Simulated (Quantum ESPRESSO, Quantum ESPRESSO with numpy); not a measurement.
# TiO2: Seebeck coefficient, 900 K against p-type doping, fitted and tested on a withheld row

System: TiO2, 4 Ti and 8 O in the cell, space group Pa-3. Cell as run: a = 4.846, b = 4.846, c = 4.846 Å, angles 90.0, 90.0, 90.0°, 12 atoms. From the study “Carriers in TiO2”.

Method: DFT PBEsol, scalar-relativistic, plane waves, GBRV ultrasoft pseudopotentials (Quantum ESPRESSO 7.5). Settings shared by all rows: cutoff 45 Ry. Semilocal functionals usually give gaps that are too small, and light masses that are too light along with them. Without spin–orbit coupling the valence top is threefold; the coupling would split off one band and change the heavy-hole masses.

Mean of the diagonal.

The table, with one value held back:

```
p-type doping (cm⁻³)  Seebeck coefficient, 900 K (μV/K)
            1.000e17                              548.1
            1.000e18                              787.4
            3.000e18                              700.7
            1.000e19                              598.1
            3.000e19                              504.2
            1.000e20                              402.8
            3.000e20                                  ?
            1.000e21                              227.3
```

What Seebeck coefficient, 900 K should the row at p-type doping = 3.000e20 cm⁻³ hold? Fit a suitable law to the other rows.

**Law.** For a non-degenerate semiconductor the Seebeck coefficient moves by (k/e) ln 10 = 198 μV/K for each decade of carriers, a straight line in log10 n. Only rows with |S| over 200 μV/K (a picked bound, near the onset of degeneracy) and past any maximum of |S| are used. In symbols, S = c0 + c1 log10 n, with Seebeck coefficient, 900 K in μV/K.

**Fit.** Least squares on 5 rows: the means are 19.5908 for log10 n and 486.62 for the value; the sums about the means are Sxx = 3.75583 and Sxy = -706.038. So c1 = Sxy/Sxx = -187.984 and c0 = 486.62 − c1 × 19.5908 = 4169.38.

```
p-type doping (cm⁻³)  log10 n  computed     fit  computed − fit
            3.000e18   18.477     700.7  696.00            4.70
            1.000e19       19     598.1  597.68            0.42
            3.000e19   19.477     504.2  508.02           -3.82
            1.000e20       20     402.8  409.70           -6.90
            1.000e21       21     227.3  221.72            5.58
```

The slope is -188 μV/K a decade, 95 % of the non-degenerate 198.

**Prediction.** At p-type doping = 3.000e20 cm⁻³, log10 n = 20.477, so the law predicts 320.03 μV/K. The computed value is 314.3 μV/K, 5.73 below the prediction (1.8 % of it). The row lies between fitted rows, so this is an interpolation. The miss is about equal to the rms residual of the fit, 4.81.

Wall times in the study that this comes from, which may hold more runs than are used here (Quantum ESPRESSO's pw.x, PBEsol, TiO2, 12 atoms, cutoff 45 Ry), all on 4 MPI ranks of Arm Neoverse V1, shared host:

| run | k-mesh | dense mesh | runs | wall time |
| --- | --- | --- | --- | --- |
| SCF | 4×4×4 | – | 1 | 30 s |
| cell relaxation | 6×6×6 | – | 1 | 4.3 min |
| SCF | 6×6×6 | – | 1 | 92 s |
| states at fixed density | 10×10×10 | 10×10×10 | 1 | 64 s |
| bands at fixed density | – | – | 2 | 52 s to 2.2 min each |

Each time is that of one step. Some steps read the files of earlier runs, which need not all be listed here.

[Launcher and loader lines and one remark on files are left out of these logs.]

[Logs are printed without paths, hosts, clocks, repeated set-up lines and the standing remarks that a program may print on its own settings, such as how far it seeks lower states.]

[Hosts, paths, dates, database ids (printed as entryN), source tags and the programs' standing remarks are cut or masked in the printed files.]
